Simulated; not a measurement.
# C_N in Si3N4 (P6_3/m), charge +1

Aim: the structure, spin and electronic states of C_N in Si3N4 (P6_3/m) with charge +1. The model is a cell of 126 host atoms with 1 N taken out and 1 C put in.

Calculated with an electronic-structure code; plane-wave PAW DFT, PBEsol; relaxation and single points of a defect supercell at fixed charge in a uniform background.

**1. The structure**

The cell holds 126 atoms: 54 Si, 71 N and 1 C. Its edges and angles: a = 13.206 Å, b = 13.206 Å, c = 8.731 Å, α = 90.0°, β = 90.0°, γ = 120.0°. It derives from Si3N4 (space group P6_3/m). Nearest the centre at fractional (0.576, 0.453, 0.583): C83 at 0.00 Å, Si101 at 1.74 Å, Si59 at 1.74 Å, Si56 at 1.74 Å, N62 at 2.78 Å, N123 at 2.82 Å, N81 at 2.82 Å, N116 at 2.82 Å. The cell carries charge +1.

The host's dielectric constants go in as inputs: (4.29, 4.29, 4.37) for the electrons alone, (8.29, 8.29, 8.25) with the ions, from a response run on this crystal (DFPT, PBEsol) at that run's own cell.

The cell's shortest repeat is 8.7 Å.

The total moment is held at 2 μB.

**2. Relaxing the atoms, PBEsol**

Random displacements of about 0.05 Å break the site symmetry at the start, so that the relaxation can reach a distorted minimum if there is one. Forces are taken at one point at (¼, ¼, ¼). The cell holds 1 electron fewer than the neutral one, with a uniform background that keeps it neutral on the whole. The moment is locked at 2 μB to get this spin state; other moments, where tried, are runs of their own.

Input file qp1_M2.relax/input.yaml:

```yaml
crystal:
  lattice:
    - [11.43668588, 6.60297367, 0.0]
    - [-11.43668588, 6.60297367, 0.0]
    - [0.0, 0.0, 8.73076733]
  atoms:
    - { symbol: Si, position: [0.01950046, 0.80655545, 0.25] }
    - { symbol: Si, position: [0.3528338, 0.47322211, 0.25] }
    - { symbol: Si, position: [0.68616713, 0.13988878, 0.25] }
    - { symbol: Si, position: [0.21294502, 0.01950046, 0.08333333] }
    - { symbol: Si, position: [0.54627835, 0.68616713, 0.08333333] }
    - { symbol: Si, position: [0.87961168, 0.3528338, 0.08333333] }
    - { symbol: Si, position: [0.13988878, 0.45372165, 0.08333333] }
    - { symbol: Si, position: [0.47322211, 0.12038832, 0.08333333] }
    - { symbol: Si, position: [0.80655545, 0.78705498, 0.08333333] }
    - { symbol: Si, position: [0.19344455, 0.21294502, 0.25] }
    - { symbol: Si, position: [0.52677789, 0.87961168, 0.25] }
    - { symbol: Si, position: [0.86011122, 0.54627835, 0.25] }
    - { symbol: Si, position: [0.12038832, 0.6471662, 0.25] }
    - { symbol: Si, position: [0.45372165, 0.31383287, 0.25] }
    - { symbol: Si, position: [0.78705498, 0.98049954, 0.25] }
    - { symbol: Si, position: [0.31383287, 0.86011122, 0.08333333] }
    - { symbol: Si, position: [0.6471662, 0.52677789, 0.08333333] }
    - { symbol: Si, position: [0.98049954, 0.19344455, 0.08333333] }
    - { symbol: "N", position: [0.0, 0.66666667, 0.25] }
    - { symbol: "N", position: [0.33333333, 0.33333333, 0.25] }
    - { symbol: "N", position: [0.66666667, 0.0, 0.25] }
    - { symbol: "N", position: [0.0, 0.33333333, 0.08333333] }
    - { symbol: "N", position: [0.33333333, 0.0, 0.08333333] }
    - { symbol: "N", position: [0.66666667, 0.66666667, 0.08333333] }
    - { symbol: "N", position: [0.21345843, 0.45653274, 0.25] }
    - { symbol: "N", position: [0.54679176, 0.12319941, 0.25] }
    - { symbol: "N", position: [0.8801251, 0.78986608, 0.25] }
    - { symbol: "N", position: [0.09025902, 0.8801251, 0.08333333] }
    - { symbol: "N", position: [0.42359235, 0.54679176, 0.08333333] }
    - { symbol: "N", position: [0.75692569, 0.21345843, 0.08333333] }
    - { symbol: "N", position: [0.12319941, 0.57640765, 0.08333333] }
    - { symbol: "N", position: [0.45653274, 0.24307431, 0.08333333] }
    - { symbol: "N", position: [0.78986608, 0.90974098, 0.08333333] }
    - { symbol: "N", position: [0.21013392, 0.09025902, 0.25] }
    - { symbol: "N", position: [0.54346726, 0.75692569, 0.25] }
    - { symbol: "N", position: [0.87680059, 0.42359235, 0.25] }
    - { symbol: "N", position: [0.1198749, 0.21013392, 0.08333333] }
    - { symbol: "N", position: [0.45320824, 0.87680059, 0.08333333] }
    - { symbol: "N", position: [0.78654157, 0.54346726, 0.08333333] }
    - { symbol: "N", position: [0.24307431, 0.78654157, 0.25] }
    - { symbol: "N", position: [0.57640765, 0.45320824, 0.25] }
    - { symbol: "N", position: [0.90974098, 0.1198749, 0.25] }
    - { symbol: Si, position: [0.01950046, 0.80655545, 0.58333333] }
    - { symbol: Si, position: [0.3528338, 0.47322211, 0.58333333] }
    - { symbol: Si, position: [0.68616713, 0.13988878, 0.58333333] }
    - { symbol: Si, position: [0.21294502, 0.01950046, 0.41666667] }
    - { symbol: Si, position: [0.54627835, 0.68616713, 0.41666667] }
    - { symbol: Si, position: [0.87961168, 0.3528338, 0.41666667] }
    - { symbol: Si, position: [0.13988878, 0.45372165, 0.41666667] }
    - { symbol: Si, position: [0.47322211, 0.12038832, 0.41666667] }
    - { symbol: Si, position: [0.80655545, 0.78705498, 0.41666667] }
    - { symbol: Si, position: [0.19344455, 0.21294502, 0.58333333] }
    - { symbol: Si, position: [0.52677789, 0.87961168, 0.58333333] }
    - { symbol: Si, position: [0.86011122, 0.54627835, 0.58333333] }
    - { symbol: Si, position: [0.12038832, 0.6471662, 0.58333333] }
    - { symbol: Si, position: [0.45372165, 0.31383287, 0.58333333] }
    - { symbol: Si, position: [0.78705498, 0.98049954, 0.58333333] }
    - { symbol: Si, position: [0.31383287, 0.86011122, 0.41666667] }
    - { symbol: Si, position: [0.6471662, 0.52677789, 0.41666667] }
    - { symbol: Si, position: [0.98049954, 0.19344455, 0.41666667] }
    - { symbol: "N", position: [0.0, 0.66666667, 0.58333333] }
    - { symbol: "N", position: [0.33333333, 0.33333333, 0.58333333] }
    - { symbol: "N", position: [0.66666667, 0.0, 0.58333333] }
    - { symbol: "N", position: [0.0, 0.33333333, 0.41666667] }
    - { symbol: "N", position: [0.33333333, 0.0, 0.41666667] }
    - { symbol: "N", position: [0.66666667, 0.66666667, 0.41666667] }
    - { symbol: "N", position: [0.21345843, 0.45653274, 0.58333333] }
    - { symbol: "N", position: [0.54679176, 0.12319941, 0.58333333] }
    - { symbol: "N", position: [0.8801251, 0.78986608, 0.58333333] }
    - { symbol: "N", position: [0.09025902, 0.8801251, 0.41666667] }
    - { symbol: "N", position: [0.42359235, 0.54679176, 0.41666667] }
    - { symbol: "N", position: [0.75692569, 0.21345843, 0.41666667] }
    - { symbol: "N", position: [0.12319941, 0.57640765, 0.41666667] }
    - { symbol: "N", position: [0.45653274, 0.24307431, 0.41666667] }
    - { symbol: "N", position: [0.78986608, 0.90974098, 0.41666667] }
    - { symbol: "N", position: [0.21013392, 0.09025902, 0.58333333] }
    - { symbol: "N", position: [0.54346726, 0.75692569, 0.58333333] }
    - { symbol: "N", position: [0.87680059, 0.42359235, 0.58333333] }
    - { symbol: "N", position: [0.1198749, 0.21013392, 0.41666667] }
    - { symbol: "N", position: [0.45320824, 0.87680059, 0.41666667] }
    - { symbol: "N", position: [0.78654157, 0.54346726, 0.41666667] }
    - { symbol: "N", position: [0.24307431, 0.78654157, 0.58333333] }
    - { symbol: C, position: [0.57640765, 0.45320824, 0.58333333] }
    - { symbol: "N", position: [0.90974098, 0.1198749, 0.58333333] }
    - { symbol: Si, position: [0.01950046, 0.80655545, 0.91666667] }
    - { symbol: Si, position: [0.3528338, 0.47322211, 0.91666667] }
    - { symbol: Si, position: [0.68616713, 0.13988878, 0.91666667] }
    - { symbol: Si, position: [0.21294502, 0.01950046, 0.75] }
    - { symbol: Si, position: [0.54627835, 0.68616713, 0.75] }
    - { symbol: Si, position: [0.87961168, 0.3528338, 0.75] }
    - { symbol: Si, position: [0.13988878, 0.45372165, 0.75] }
    - { symbol: Si, position: [0.47322211, 0.12038832, 0.75] }
    - { symbol: Si, position: [0.80655545, 0.78705498, 0.75] }
    - { symbol: Si, position: [0.19344455, 0.21294502, 0.91666667] }
    - { symbol: Si, position: [0.52677789, 0.87961168, 0.91666667] }
    - { symbol: Si, position: [0.86011122, 0.54627835, 0.91666667] }
    - { symbol: Si, position: [0.12038832, 0.6471662, 0.91666667] }
    - { symbol: Si, position: [0.45372165, 0.31383287, 0.91666667] }
    - { symbol: Si, position: [0.78705498, 0.98049954, 0.91666667] }
    - { symbol: Si, position: [0.31383287, 0.86011122, 0.75] }
    - { symbol: Si, position: [0.6471662, 0.52677789, 0.75] }
    - { symbol: Si, position: [0.98049954, 0.19344455, 0.75] }
    - { symbol: "N", position: [0.0, 0.66666667, 0.91666667] }
    - { symbol: "N", position: [0.33333333, 0.33333333, 0.91666667] }
    - { symbol: "N", position: [0.66666667, 0.0, 0.91666667] }
    - { symbol: "N", position: [0.0, 0.33333333, 0.75] }
    - { symbol: "N", position: [0.33333333, 0.0, 0.75] }
    - { symbol: "N", position: [0.66666667, 0.66666667, 0.75] }
    - { symbol: "N", position: [0.21345843, 0.45653274, 0.91666667] }
    - { symbol: "N", position: [0.54679176, 0.12319941, 0.91666667] }
    - { symbol: "N", position: [0.8801251, 0.78986608, 0.91666667] }
    - { symbol: "N", position: [0.09025902, 0.8801251, 0.75] }
    - { symbol: "N", position: [0.42359235, 0.54679176, 0.75] }
    - { symbol: "N", position: [0.75692569, 0.21345843, 0.75] }
    - { symbol: "N", position: [0.12319941, 0.57640765, 0.75] }
    - { symbol: "N", position: [0.45653274, 0.24307431, 0.75] }
    - { symbol: "N", position: [0.78986608, 0.90974098, 0.75] }
    - { symbol: "N", position: [0.21013392, 0.09025902, 0.91666667] }
    - { symbol: "N", position: [0.54346726, 0.75692569, 0.91666667] }
    - { symbol: "N", position: [0.87680059, 0.42359235, 0.91666667] }
    - { symbol: "N", position: [0.1198749, 0.21013392, 0.75] }
    - { symbol: "N", position: [0.45320824, 0.87680059, 0.75] }
    - { symbol: "N", position: [0.78654157, 0.54346726, 0.75] }
    - { symbol: "N", position: [0.24307431, 0.78654157, 0.91666667] }
    - { symbol: "N", position: [0.57640765, 0.45320824, 0.91666667] }
    - { symbol: "N", position: [0.90974098, 0.1198749, 0.91666667] }
  host:
    repeats: [1, 1, 3]
    atoms:
      - { symbol: Si, position: [0.01950046, 0.80655545, 0.75] }
      - { symbol: Si, position: [0.3528338, 0.47322211, 0.75] }
      # ... 40 more atoms of the perfect host
total_charge: 1
basis:
  ecutwfc: 420
  xc_grid: 2
hamiltonian:
  xc: pbesol
  pseudopotentials: { kind: paw, paw: { folder: soft_1 }, xc_functional: pbe }
kpoints:
  mp_grid: { grid: [1, 1, 1], shift: [0.25, 0.25, 0.25] }
magnetization:
  spin_polarized: true
  initial_magnetization: 2
  spin_locking: { lock_magnetization: hard }
scf:
  occupations: { method: fixed }
  max_iter: 60
output:
  forces: true
  charged_corrections:
    epsilon: [4.29, 4.29, 4.37]
    static_epsilon: [8.29, 8.29, 8.25]
    defect_position: [0.576408, 0.453208, 0.583333]
relax:
  f_tol: 0.02
  max_steps: 80
  random_displacement: { amplitude: 0.05, seed: 4631 }
checkpoint:
  write: "../qp1_M2.relax.run"
  compress: false
  write_wavefunctions: true
  write_every: 100000
```

Command:

```sh
dft run input.yaml --threads 8 --pin off --max-ram 22609MiB --backend cpu --events-out ev --progress --plain --runs-dir out
```

Numbers of over 12 decimals in the logs are rounded to 6 here.

Output:

```text
[... repeated set-up lines and file paths are left out, and long positions are rounded to six places ...]
Engine: dft, aarch64-unknown-linux-gnu
Pseudopotentials: kind: paw
Pseudopotential: Si, paw, valence charge 4, recommended cutoff 420 eV (normal), soft_1/Si.paw
Pseudopotential: N, paw, valence charge 5, recommended cutoff 420 eV (normal), soft_1/N.paw
Pseudopotential: C, paw, valence charge 4, recommended cutoff 420 eV (normal), soft_1/C.paw
Functional definition: PBEsol
  exchange = pbesol_x
  correlation = pbesol_c
Crystal: 126 atoms, lattice volume = 1318.628 Å³
Basis set: ecut = 420 eV, 25805 PW (Γ), exchange–correlation on 180×180×120 points (8 copies of the dense FFT grid, shifted against one another)
Bands: 414, of which v1, the nominal top of the filled ones, is band 287 counted from 1 (286 counted from 0)
Symmetry: 1 space group operations
k-points: 1
Non-local potential: Si, projectors of the file, l = 0: 2, l = 1: 2, l = 2: 1
Non-local potential: N, projectors of the file, l = 0: 2, l = 1: 2, l = 2: 1
Non-local potential: C, projectors of the file, l = 0: 2, l = 1: 2, l = 2: 1
PAW form: soft (Blöchl's): semilocal exchange-correlation on the pseudo side does not see the compensation charge
PAW frozen core: Si, regenerated for the run's functional, and the local potential with it (the file was generated under x = pbe(κ = 0.804, μ = 0.219515), c = pbe(β = 0.066725))
PAW frozen core: N, regenerated for the run's functional, and the local potential with it (the file was generated under x = pbe(κ = 0.804, μ = 0.219515), c = pbe(β = 0.066725))
PAW frozen core: C, regenerated for the run's functional, and the local potential with it (the file was generated under x = pbe(κ = 0.804, μ = 0.219515), c = pbe(β = 0.066725))
PAW one-centre angular grid: Si, 110 points (default); XC on 64 Gauss nodes
PAW one-centre angular grid: N, 110 points (default); XC on 64 Gauss nodes
PAW one-centre angular grid: C, 110 points (default); XC on 64 Gauss nodes
Initial density: superposition of atomic densities (chi_scale 0.1, normalization cell, long waves kept (reshape's long-wave potential 0.20 eV rms))
Starting moments: Σ|m| = 2 μB on 126 of 126 sites
Initial wavefunctions: pseudopotential atomic-orbital guess
Functional: x = pbesol(κ = 0.804, μ = 0.123457), c = pbesol(β = 0.046)
SCF iter   1: F=—  HF=-60930.602963 eV  |F-HF|=—  |Δ(HF+E_count)|=         —  Δρ=7.51e-2 (↑7.51e-2 ↓7.39e-2)  dr2=3.14e2  dr2_m=8.27e-2  M=2.000 μB ∫|m|=2.009 μB  β_m=0.30  ethr=3.10e-3  ⟨swp⟩=6.0  Hψ=3280  notcnv=0  defer=246
preconditioner: auto → Resta (q_TF=auto, 2.375 Å⁻¹)  ε∞=3.6  [insulator: Δε(μ)=0.060 eV  Ē_g=15.305 eV  n_scr=282 (ndim 8)  ℏωp=24.5 eV  f_vac=0.009  ε∞_Penn≈3.6]
spin=Collinear: Resta preconditioning applied to the charge; magnetization (m = ρ↑ − ρ↓) channel mixes plain (no charge-response kernel on spin).
SCF iter   2: F=—  HF=-60854.782882 eV  |F-HF|=—  |Δ(HF+E_count)|=    7.58e1  Δρ=3.86e-2 (↑3.86e-2 ↓3.79e-2)  dr2=7.99e1  dr2_m=6.02e-2  M=2.000 μB ∫|m|=2.029 μB  β_m=0.44  ethr=3.10e-3  ⟨swp⟩=3.5  Hψ=1427  notcnv=0  defer=249
SCF iter   3: F=—  HF=-60832.235563 eV  |F-HF|=—  |Δ(HF+E_count)|=    2.25e1  Δρ=1.51e-2 (↑1.39e-2 ↓1.51e-2)  dr2=6.32e0  dr2_m=1.07e-1  M=2.000 μB ∫|m|=2.091 μB  β_m=0.65  ethr=3.10e-3  ⟨swp⟩=4.0  Hψ=1598  notcnv=0  defer=249
SCF iter   4: F=—  HF=-60832.117957 eV  |F-HF|=—  |Δ(HF+E_count)|=   1.18e-1  Δρ=1.02e-2 (↑5.36e-3 ↓1.02e-2)  dr2=4.65e0  dr2_m=1.26e-1  M=2.000 μB ∫|m|=2.232 μB  β_m=0.54  ethr=1.10e-3  ⟨swp⟩=3.5  Hψ=1169  notcnv=0  defer=250
SCF iter   5: F=—  HF=-60831.395561 eV  |F-HF|=—  |Δ(HF+E_count)|=   7.22e-1  Δρ=4.96e-3 (↑1.58e-3 ↓4.96e-3)  dr2=1.06e0  dr2_m=5.74e-2  M=2.000 μB ∫|m|=2.163 μB  β_m=0.50  ethr=8.11e-4  ⟨swp⟩=2.5  Hψ=828  notcnv=0  defer=249
[...]
Magnetization: 2.0000 μB (288.0000 up, 286.0000 down)
Absolute magnetization: 2.1283 μB (∫|ρ↑−ρ↓|, with the PAW one-centre terms)
Spin contamination: 0.0029 ħ² per cell (⟨S²⟩ above its minimum at these occupations)
Per-site moments (μB) at R_I (Å): [(-4.625881234150604e-5, 0.715384), (4.7973178848067686e-5, 0.714397), (-4.3982332893456026e-5, 0.715687), [... 123 left out ...]
Free energy (F): -60836.663136 eV
Harris-Foulkes:  -60836.663136 eV  (|F-HF|=4.87e-9)
Internal energy: -60836.663136 eV  (E = F + TS)
E sigma→0 (E₀):  -60836.663136 eV
Fermi energy:    7.922217 (↑ 7.961939, ↓ 7.814872) eV
--- Per-component energies (eV) ---
  E_band       = 474.677075
  E_kinetic    = 11891.545889
  E_local      = -18164.685700  (includes V_loc(G=0)·N_el)
  E_nonlocal   = 3661.136084
  E_hartree    = 6385.876786
  E_xc         = -7351.631092
  E_vxc        = -8101.155728  (∫ρ·V_xc dr)
  E_paw        = -35766.492898  (= ΣΔE_a)
  E_vpaw       = -1583.980531  (= ΣTr[D̂ρ^β])
  E_aug_tail   = 0.063637  (compensation charges beyond the density's cutoff)
  E_ewald      = -21496.196236
  E_core_change = 3.720394  (= ΣΔE_core)
  E_smearing   = -0.000000  (= −TS)
  E_closure    = 0.000000  (closes the sum)
  E_deformation_potential = 16.287727  (in the stress; not in F)
  Σ components = -60836.663136   (vs F -60836.663136, Δ=0.00e0)
--- Forces (eV/Å), atoms counted from 1 ---
  atom   1  Si     0.00033247     0.00186566    -0.00105063
  atom   2  Si    -0.00351333     0.00039533     0.00232695
  [... 53 atoms left out ...]
  atom  56  Si     0.00219459    -0.00449051     0.00005564
  [... 2 atoms left out ...]
  atom  59  Si     0.00287987    -0.00156400     0.00151136
  [... 2 atoms left out ...]
  atom  62  N     -0.00204079    -0.00170612    -0.00075060
  [... 11 atoms left out ...]
  atom  74  N     -0.00239146     0.00182497     0.00480419
  [... 6 atoms left out ...]
  atom  81  N     -0.00361484     0.00045596    -0.00291516
  [... 1 atom left out ...]
  atom  83  C     -0.00425525     0.00082529    -0.00069553
  [... 17 atoms left out ...]
  atom 101  Si     0.00110595     0.00201188     0.00154604
  [... 6 atoms left out ...]
  atom 108  N      0.00186841    -0.00081487    -0.00063207
  [... 7 atoms left out ...]
  atom 116  N     -0.00341960     0.00045873    -0.00101495
  [... 6 atoms left out ...]
  atom 123  N     -0.00342103    -0.00270051    -0.00277140
  [... 3 atoms left out ...]
  max |Σ_I F_I| component: 1.67e-5 eV/Å
--- Charged-cell corrections in eV (Makov–Payne, q = +1.000 e, ε = [8.290, 8.290, 8.250]) ---
  F (periodic)     = -60836.663136  (uncorrected; the corrections below are reported, never added to it)
  E_corr1          = +0.218289  (monopole, q²α_M/2ε̄L, of the cell on which ε is isotropic)
  F Makov-Payne    = -60836.444847  (F + E_corr1; no measured alignment; for a localised charge, not one spread in a band: unchecked)
  no potential alignment in this run, which stands beside a crystal: run the host's input off dft write-host-input, and read the two finished runs by dft place-levels (neither reads a slab, a wire or a sheet, whose cell leaves a vacuum)
--- Band table (eV) ---
  k-point 0 ↑: bands = ["-9.8451", "-9.6865", "-9.6498", "-9.2121", [... 406 left out ...] "17.1544", "17.1829", "17.1945", "17.2008"]
  k-point 0 ↓: bands = ["-9.8295", "-9.6732", "-9.6295", "-9.1958", [... 406 left out ...] "17.1684", "17.1935", "17.2069", "17.2163"]
--- Relaxed structure (5 steps of the walk, 5 accepted, 0 SCFs on fresh bases) ---
  F+E_penalty+E_count = -60836.66313611 eV   max|allowed force component| = 7.505e-3 eV/Å
  atoms:
    - { symbol: Si, position: [0.020274, 0.807118, 0.249254] }
    - { symbol: Si, position: [0.353383, 0.473114, 0.249352] }
    [... 53 atoms left out ...]
    - { symbol: Si, position: [0.447206, 0.308430, 0.582798] }
    [... 2 atoms left out ...]
    - { symbol: Si, position: [0.649390, 0.529161, 0.411101] }
    [... 2 atoms left out ...]
    - { symbol: N, position: [0.329008, 0.331112, 0.582761] }
    [... 11 atoms left out ...]
    - { symbol: N, position: [0.453303, 0.239862, 0.414998] }
    [... 6 atoms left out ...]
    - { symbol: N, position: [0.788607, 0.545325, 0.414729] }
    [... 1 atom left out ...]
    - { symbol: C, position: [0.574223, 0.453268, 0.582683] }
    [... 17 atoms left out ...]
    - { symbol: Si, position: [0.649398, 0.529303, 0.754202] }
    [... 6 atoms left out ...]
    - { symbol: N, position: [0.668057, 0.669271, 0.752269] }
    [... 7 atoms left out ...]
    - { symbol: N, position: [0.453417, 0.239933, 0.750565] }
    [... 6 atoms left out ...]
    - { symbol: N, position: [0.788755, 0.545557, 0.750417] }
    [... 3 atoms left out ...]
[key lines of the parts left out:]
SCF converged after 8 iterations
```

It took 3.6 min on 8 threads of Arm Neoverse V2, shared host; peak memory 5.6 GiB.

The steps of the relaxation:

```
step  energy less that of the first step (eV)  largest force component (eV/Å)
   1                                   0.0000                          3.9514
   2                                  -3.3545                          2.1736
   3                                  -5.2959                          0.1446
   4                                  -5.3073                          0.0486
   5                                  -5.3082                          0.0075
```

The atoms that moved most (Å, from the sites as typed, ahead of the random displacement, the mean shift of all atoms taken out):

```
 atom      dx      dy      dz  length
 Si56  -0.014  -0.082   0.001   0.083
  N62  -0.025  -0.046   0.001   0.053
Si101  -0.004   0.028   0.042   0.051
 Si59  -0.003   0.027  -0.043   0.051
  N74  -0.001  -0.046  -0.009   0.047
 N116  -0.001  -0.044   0.011   0.046
 Si52  -0.012  -0.042   0.000   0.043
  N66  -0.014   0.022  -0.028   0.038
```

The largest force component ends at 0.0075 eV/Å, within the tolerance of 0.02 eV/Å. The energy fell by 5.31 eV, counted from the randomly displaced start.

Neighbours of C83 at the end:

```
 atom  distance (Å)
 Si59         1.800
Si101         1.800
 Si56         1.807
  N62         2.804
  N74         2.852
 N116         2.852
  N81         2.864
 N123         2.864
 N108         2.886
  N66         2.887
```

(Part 1 of 2 ends here.)

[Logs are printed without paths, hosts, clocks, repeated set-up lines and the standing remarks that a program may print on its own settings, such as how far it seeks lower states.]

[Hosts, paths, dates, database ids (printed as entryN), source tags and the programs' standing remarks are cut or masked in the printed files.]

[A defect's name tells the site on which it was built; relaxed atoms can leave that site.]

[For some hosts the program warned that the k-mesh of the response run may be too coarse for force constants and the static dielectric constant; such warnings are not shown here.]
